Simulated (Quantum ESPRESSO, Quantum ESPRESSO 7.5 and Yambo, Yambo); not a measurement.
**A GW chain in Yambo: Te2Mo (2H monolayer)**

Aim: the G0W0 gap of Te2Mo (2H monolayer) on PBE, step by step.

Main program and level: Quantum ESPRESSO 7.5 and Yambo 5.3.0; PBE and many-body steps on it, plane waves.

**What was measured.**

- Gap 1.175 eV: optical gap, A:1s exciton energy at zero field; optical transmission; 4 K; monolayer (exfoliated monolayer encapsulated in hBN) (“Revealing exciton masses and dielectric properties of monolayer semiconductors with high magnetic fields”, 2019, pmc:6744484).

- Gap 1.352 ± 0.003 eV: free-particle direct gap at K; magneto-absorption of Rydberg excitons; 4 K; monolayer (exfoliated monolayer encapsulated in hBN; kappa assumed 4.4) (“Revealing exciton masses and dielectric properties of monolayer semiconductors with high magnetic fields”, 2019, pmc:6744484).

- Gap 1.9 eV: quasiparticle gap from dI/dV spectrum; scanning tunneling spectroscopy; 9 K; monolayer (MBE-grown monolayer on HOPG, 1H domain) on HOPG (“Electronic Janus lattice and kagome-like bands in coloring-triangular MoTe2 monolayers”, 2023, pmc:10562484).

- Gap 1.1 eV: direct optical gap (A exciton) from PL; photoluminescence; 300 K; monolayer (exfoliated monolayer on 90 nm SiO2/Si) on SiO2/Si (“Direct versus indirect band gap emission and exciton-exciton annihilation in atomically thin molybdenum ditelluride (MoTe2)”, 2016, arxiv:1602.03071).

This is a report of a sequence of runs, with most program output left out.

## (1) The structure

The cell holds 3 atoms: 1 Mo and 2 Te. Cell: a = 3.560 Å, b = 3.560 Å, c = 17.000 Å, α = 90.0°, β = 90.0°, γ = 120.0°. Vacuum lies along c.

Structure file:

```cif
data_structure
_symmetry_space_group_name_H-M 'P 1'
_symmetry_Int_Tables_number 1
_cell_length_a 3.5604
_cell_length_b 3.5604
_cell_length_c 17.0000
_cell_angle_alpha 90.000
_cell_angle_beta 90.000
_cell_angle_gamma 120.000
_cell_volume 186.63
loop_
_atom_site_label
_atom_site_type_symbol
_atom_site_fract_x
_atom_site_fract_y
_atom_site_fract_z
_atom_site_occupancy
Mo1 Mo 0.33333 0.66667 0.50000 1
Te2 Te 0.66667 0.33333 0.60649 1
Te3 Te 0.66667 0.33333 0.39351 1
```

The structure was relaxed with PBE. The runs that relaxed it are not among those shown. Spin-orbit coupling is left out unless a step names it.

## (2) Ground state

This step: Quantum ESPRESSO 7.5; DFT, PBE, plane waves, norm-conserving pseudopotentials.

The ground-state density comes first.

pw.in

```
&control
  calculation = 'scf'
  prefix = 'x'
  outdir = 'o'
  pseudo_dir = 'pseudo'
/
&system
  ibrav = 0
  nat = 3
  ntyp = 2
  ecutwfc = 88.0
  nbnd = 36
  force_symmorphic = .true.
/
&electrons
  conv_thr = 1e-10
  electron_maxstep = 80
  mixing_beta = 0.5
/
ATOMIC_SPECIES
  Mo 95.95 Mo.upf
  Te 127.6 Te.upf
CELL_PARAMETERS angstrom
  3.5604220229 -0.0000000002 0.0000000000
  -1.7802110113 3.0834159202 0.0000000000
  0.0000000000 0.0000000000 17.0000000000
ATOMIC_POSITIONS crystal
  Mo 0.3333333333 0.6666666667 0.5000000000
  Te 0.6666666667 0.3333333333 0.6064934468
  Te 0.6666666667 0.3333333333 0.3935065532
K_POINTS automatic
  12 12 1 0 0 0
```

Command:

```sh
$ OMP_NUM_THREADS=1 mpirun -n 4 pw.x -nk 4 -in pw.in > pw.out
```

It took 3.3 min on 4 MPI ranks of Intel Xeon Platinum 8259CL at 2.50GHz (Skylake/Cascade Lake), shared host; peak memory 0.95 GiB.

This step gave:

* total energy: -17178.5869 eV
* gap: 1.070 eV
* k of the valence top: 0.3333, 0.3333, 0
* k of the conduction bottom: 0.3333, 0.3333, 0
* least direct gap: 1.070 eV

The gap is direct, at (0.333, 0.333, 0.000).

## (3) Bands along the symmetry lines

The cheap functional maps the bands first; the places of the edges decide which points the dearer methods must see.

pw.in

```
&control
  calculation = 'bands'
  prefix = 'x'
  outdir = 'o'
  pseudo_dir = 'pseudo'
/
&system
  ibrav = 0
  nat = 3
  ntyp = 2
  ecutwfc = 88.0
  nbnd = 37
  force_symmorphic = .true.
/
&electrons
  conv_thr = 1e-9
  electron_maxstep = 80
  diago_full_acc = .true.
  diago_thr_init = 5e-6
/
ATOMIC_SPECIES
  Mo 95.95 Mo.upf
  Te 127.6 Te.upf
CELL_PARAMETERS angstrom
  3.5604220229 -0.0000000002 0.0000000000
  -1.7802110113 3.0834159202 0.0000000000
  0.0000000000 0.0000000000 17.0000000000
ATOMIC_POSITIONS crystal
  Mo 0.3333333333 0.6666666667 0.5000000000
  Te 0.6666666667 0.3333333333 0.6064934468
  Te 0.6666666667 0.3333333333 0.3935065532
K_POINTS crystal
  25
  0.00000000 0.00000000 0.00000000 1
  0.06250000 0.00000000 0.00000000 1
  0.12500000 0.00000000 0.00000000 1
  0.18750000 0.00000000 0.00000000 1
  0.25000000 0.00000000 0.00000000 1
  0.31250000 0.00000000 0.00000000 1
  0.37500000 0.00000000 0.00000000 1
  0.43750000 0.00000000 0.00000000 1
  0.50000000 0.00000000 0.00000000 1
  0.47916667 0.04166667 0.00000000 1
  0.45833333 0.08333333 0.00000000 1
  0.43750000 0.12500000 0.00000000 1
  0.41666666 0.16666666 0.00000000 1
  0.39583333 0.20833333 0.00000000 1
  0.37500000 0.25000000 0.00000000 1
  0.35416666 0.29166666 0.00000000 1
  0.33333333 0.33333333 0.00000000 1
  0.29166666 0.29166666 0.00000000 1
  0.25000000 0.25000000 0.00000000 1
  0.20833333 0.20833333 0.00000000 1
  0.16666666 0.16666666 0.00000000 1
  0.12500000 0.12500000 0.00000000 1
  0.08333333 0.08333333 0.00000000 1
  0.04166667 0.04166667 0.00000000 1
  0.00000000 0.00000000 0.00000000 1
```

Run time: 43 s. Hardware: 4 MPI ranks; peak memory 0.66 GiB.

This step gave:

| Quantity | Value |
| --- | --- |
| gap | 1.070 eV |
| k of the valence top | 0.3333, 0.3333, 0 |
| k of the conduction bottom | 0.3333, 0.3333, 0 |
| least direct gap | 1.070 eV |

The gap is 1.070 eV, as in the run before at this level.

The electronic bands at the labelled points (eV, zero at the top of the highest filled band):

```csv
point,band 28,band 29,band 30,band 31,band 32,band 33,band 34,band 35
Γ,-1.63,-0.87,-0.87,-0.45,3.02,3.02,3.28,3.28
halfway,-1.66,-1.15,-1.02,-0.76,1.49,2.12,2.19,3.44
M,-2.26,-1.62,-0.73,-0.33,1.38,1.71,3.25,3.61
halfway,-2.64,-2.08,-1.61,-0.19,1.35,1.97,2.41,3.61
K,-2.91,-2.90,-1.73,0.00,1.07,1.87,2.48,3.97
halfway,-2.44,-1.46,-0.83,-0.57,1.30,1.80,1.94,3.39
Γ,-1.63,-0.87,-0.87,-0.45,3.02,3.02,3.28,3.28
```

## (4) Empty states on the mesh, 6×6×1 mesh, 279 bands

The sums over transitions need many empty states on a uniform mesh; this step solves for them.

pw.in

```
&control
  calculation = 'nscf'
  prefix = 'x'
  outdir = 'o'
  pseudo_dir = 'pseudo'
/
&system
  ibrav = 0
  nat = 3
  ntyp = 2
  ecutwfc = 88.0
  nbnd = 279
  force_symmorphic = .true.
/
&electrons
  conv_thr = 1e-9
  electron_maxstep = 80
  diago_full_acc = .true.
  diago_thr_init = 5e-6
/
ATOMIC_SPECIES
  Mo 95.95 Mo.upf
  Te 127.6 Te.upf
CELL_PARAMETERS angstrom
  3.5604220229 -0.0000000002 0.0000000000
  -1.7802110113 3.0834159202 0.0000000000
  0.0000000000 0.0000000000 17.0000000000
ATOMIC_POSITIONS crystal
  Mo 0.3333333333 0.6666666667 0.5000000000
  Te 0.6666666667 0.3333333333 0.6064934468
  Te 0.6666666667 0.3333333333 0.3935065532
K_POINTS automatic
  6 6 1 0 0 0
```

Wall time 4.1 min (4 MPI ranks); peak memory 2 GiB.

Numbers from this step:

```yaml
gap: 1.070 eV
k_of_the_valence_top: 0.3333, 0.3333, 0
k_of_the_conduction_bottom: 0.3333, 0.3333, 0
least_direct_gap: 1.070 eV
k_points_computed: 7
lowest_point_of_the_top_converged_band_above_the_valence_top: 65.7151 eV
```

On this mesh the gap is 1.070 eV.

## (5) Conversion and set-up

This step: Yambo 5.3.0; conversion and set-up on PBE, plane waves, norm-conserving pseudopotentials.

The states are converted to the many-body program's format and the q mesh is built.

Command:

```sh
$ (cd o/x.save; p2y > p2y.log; mv SAVE ../..); yambo > setup.log
```

## (6) Screening and self-energy, 6×6×1 mesh, 146 bands, screening to 108.8 eV

Now the one-shot GW correction: screening in the RPA, then the self-energy of the levels asked for.

This step: G0W0 on PBE, plane waves, norm-conserving pseudopotentials.

gw2.in

```
HF_and_locXC
gw0
dyson
ppa
em1d
rim_cut
rim_w
RandQpts= 3000000
RandGvec= 100 RL
CUTGeo= "slab z"
RandGvecW= 9 RL
EXXRLvcs= 88 Ry
VXCRLvcs= 352 Ry
Chimod= "HARTREE"
% BndsRnXp
 1 | 146 |
%
NGsBlkXp= 8 Ry
% LongDrXp
 1 | 1 | 0 |
%
% GbndRnge
 1 | 146 |
%
DysSolver= "n"
ExtendOut
PPAPntXp= 27.21138 eV
% QPkrange
 7 | 7 | 30 | 33 |
 1 | 1 | 30 | 33 |
%
```

Command:

```sh
$ OMP_NUM_THREADS=1 mpirun -n 4 yambo -F gw2.in -J gw2 -C gw2 > gw2.log
```

This step gave:

```
G0W0 gap on the points computed              : 1.731 eV
starting gap on the mesh                     : 1.070 eV
k of the valence top                         : 0.3333, 0.3333, 0
k of the conduction bottom                   : 0.3333, 0.3333, 0
least direct G0W0 gap on the computed points : 1.731 eV
Z at the valence top                         : 0.7216
Z at the conduction bottom                   : 0.7151
```

The gap on the mesh goes from 1.07 eV to 1.73 eV, a correction of +0.66 eV.

Limits: finite bands, cutoff and mesh; no spin-orbit coupling. v1 is the top filled band, c1 the lowest empty one. The levels before and after the correction (eV, zero at the valence-band top of each column):

```
           conduction bottom  valence top
Kohn-Sham               1.07         0.00
     G0W0               1.73         0.00
```

```csv
,level,energy (eV)
Kohn-Sham,(0.333 0.333 0) v2,-1.726
Kohn-Sham,(0.333 0.333 0) v1,0.000
Kohn-Sham,(0.333 0.333 0) c1,1.070
Kohn-Sham,(0.333 0.333 0) c2,1.873
G0W0,(0.333 0.333 0) v2,-2.108
G0W0,(0.333 0.333 0) v1,0.000
G0W0,(0.333 0.333 0) c1,1.731
G0W0,(0.333 0.333 0) c2,2.441
```

## (7) Where the time went

Times are wall times on the hardware named with each run. The host was busy with other work, so they are no guide to cost.

```
                          step     time  memory (GiB)
                  ground state  3.3 min          0.95
bands along the symmetry lines     43 s          0.66
      empty states on the mesh  4.1 min           2.0
```

## (8) Summary of results

```
PBE gap              : 1.07 eV, direct
G0W0 gap on the mesh : 1.73 eV
GW settings          : 6×6×1 mesh, 146 bands, screening to 108.8 eV, Godby-Needs plasmon pole
known limits         : not at the basis limit; no spin-orbit coupling
```

**Reading.** G0W0 moves the gap on the mesh from 1.07 eV to 1.73 eV (+0.66 eV), with Z of 0.72 and 0.72 at the edges. Only 2 of the mesh's irreducible points were corrected, so a valley elsewhere could overtake. The dearest step here is «screening and self-energy». Against experiment, by G0W0@PBE: the direct gap of 1.73 eV lies +0.56 eV from the measured 1.175 eV (exciton, 4 K, encapsulated, 2019); the direct gap of 1.73 eV lies +0.38 eV from the measured 1.352 ± 0.003 eV (electronic, 4 K, encapsulated, 2019); the gap of 1.73 eV lies −0.17 eV from the measured 1.9 eV (electronic, 9 K, on HOPG, 2023); the direct gap of 1.73 eV lies +0.63 eV from the measured 1.1 eV (exciton, 300 K, on SiO2/Si, 2016). An exciton line or allowed optical edge lies below the quasiparticle gap by the binding energy; a forbidden edge can push the onset above it. The computed sheet is free-standing; a substrate or cover screens it further and lowers both gap and binding, while the exciton line moves little. The calculation has static nuclei and no excitons; a measured gap holds zero-point and thermal motion, which mostly lowers it. With atoms this heavy the missing spin-orbit coupling can matter too. Bands and cutoff are finite, so the gap is not at the basis limit. The miss can reach some tenths of an eV and take either sign; the mesh is an error of its own. In the G0W0 run levels were corrected at 2 k points alone, so a gap called «on the mesh» is the least over those, and an edge elsewhere would be missed.

[Paths, hosts, dates, memory and timing lines, banners, echoed tables and standing remarks are left out of the program output.]

[Logs are printed without paths, hosts, clocks, repeated set-up lines and the standing remarks that a program may print on its own settings, such as how far it seeks lower states.]

[Runs of the session that timed out or met a known fault of the program may be left out.]

[Hosts, paths, dates, database ids (printed as entryN), source tags and the programs' standing remarks are cut or masked in the printed files.]
